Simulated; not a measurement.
Records of electronic-structure calculations.

## Collinear magnetic orders of CrCl3

It takes space group R-3 (No. 148, trigonal). Conventional cell: a = 5.996 Å, b = 5.996 Å, c = 17.885 Å, α = 90.00°, β = 90.00°, γ = 120.00°. Nearest to Cr lie 6 Cl at 2.35 Å. Nearest to Cl lie 2 Cr at 2.35 Å. Farther neighbours and most contacts between anions are not listed.

- method: PBE with U = 3.5 eV on Cr d; plane-wave spin-polarised DFT, collinear, PAW, self-consistent single point; PAW set soft_1 (and 2 further levels or steps)
- program: unnamed code
- settings of one run: cutoff 420 eV, 6×6×6 k-mesh, Fermi-Dirac occupations, smearing width 0.05 eV, start orbitals atoms, PAW set soft 1
- cost: 3 runs, 26 min in all on 4 threads of Intel Xeon Platinum 8259CL at 2.50GHz (Skylake/Cascade Lake), shared host (the runs of this entry)
- notes: The run is spin-polarised, with a total moment of 6.00 μB a cell. Functional: PBE with U = 3.5 eV on Cr d. The cell is a computed entry of a database, at its computed volume; whether it is the phase that this substance takes at low temperature was not checked, so the results belong to this structure alone.
- lowest state found: ferromagnetic (initial ferro ++)
- largest site moment in that state: 2.81 μB
- net moment a cell in that state: 6 μB
- next state: antiferromagnetic, 20.5 meV a magnetic atom higher

Of the runs that finished, the ferromagnetic state from the start «ferro ++» lies lowest, with moments up to 2.81 μB, 20 meV a magnetic atom below the next, an antiferromagnetic state. The moments on Cr change by no more than 2 % between the orders, so they keep their size.

[Hosts, paths, dates, database ids (printed as entryN), source tags and the programs' standing remarks are cut or masked in the printed files.]

[Where a cell is said to come from a database of computed structures, the database is the Materials Project.]
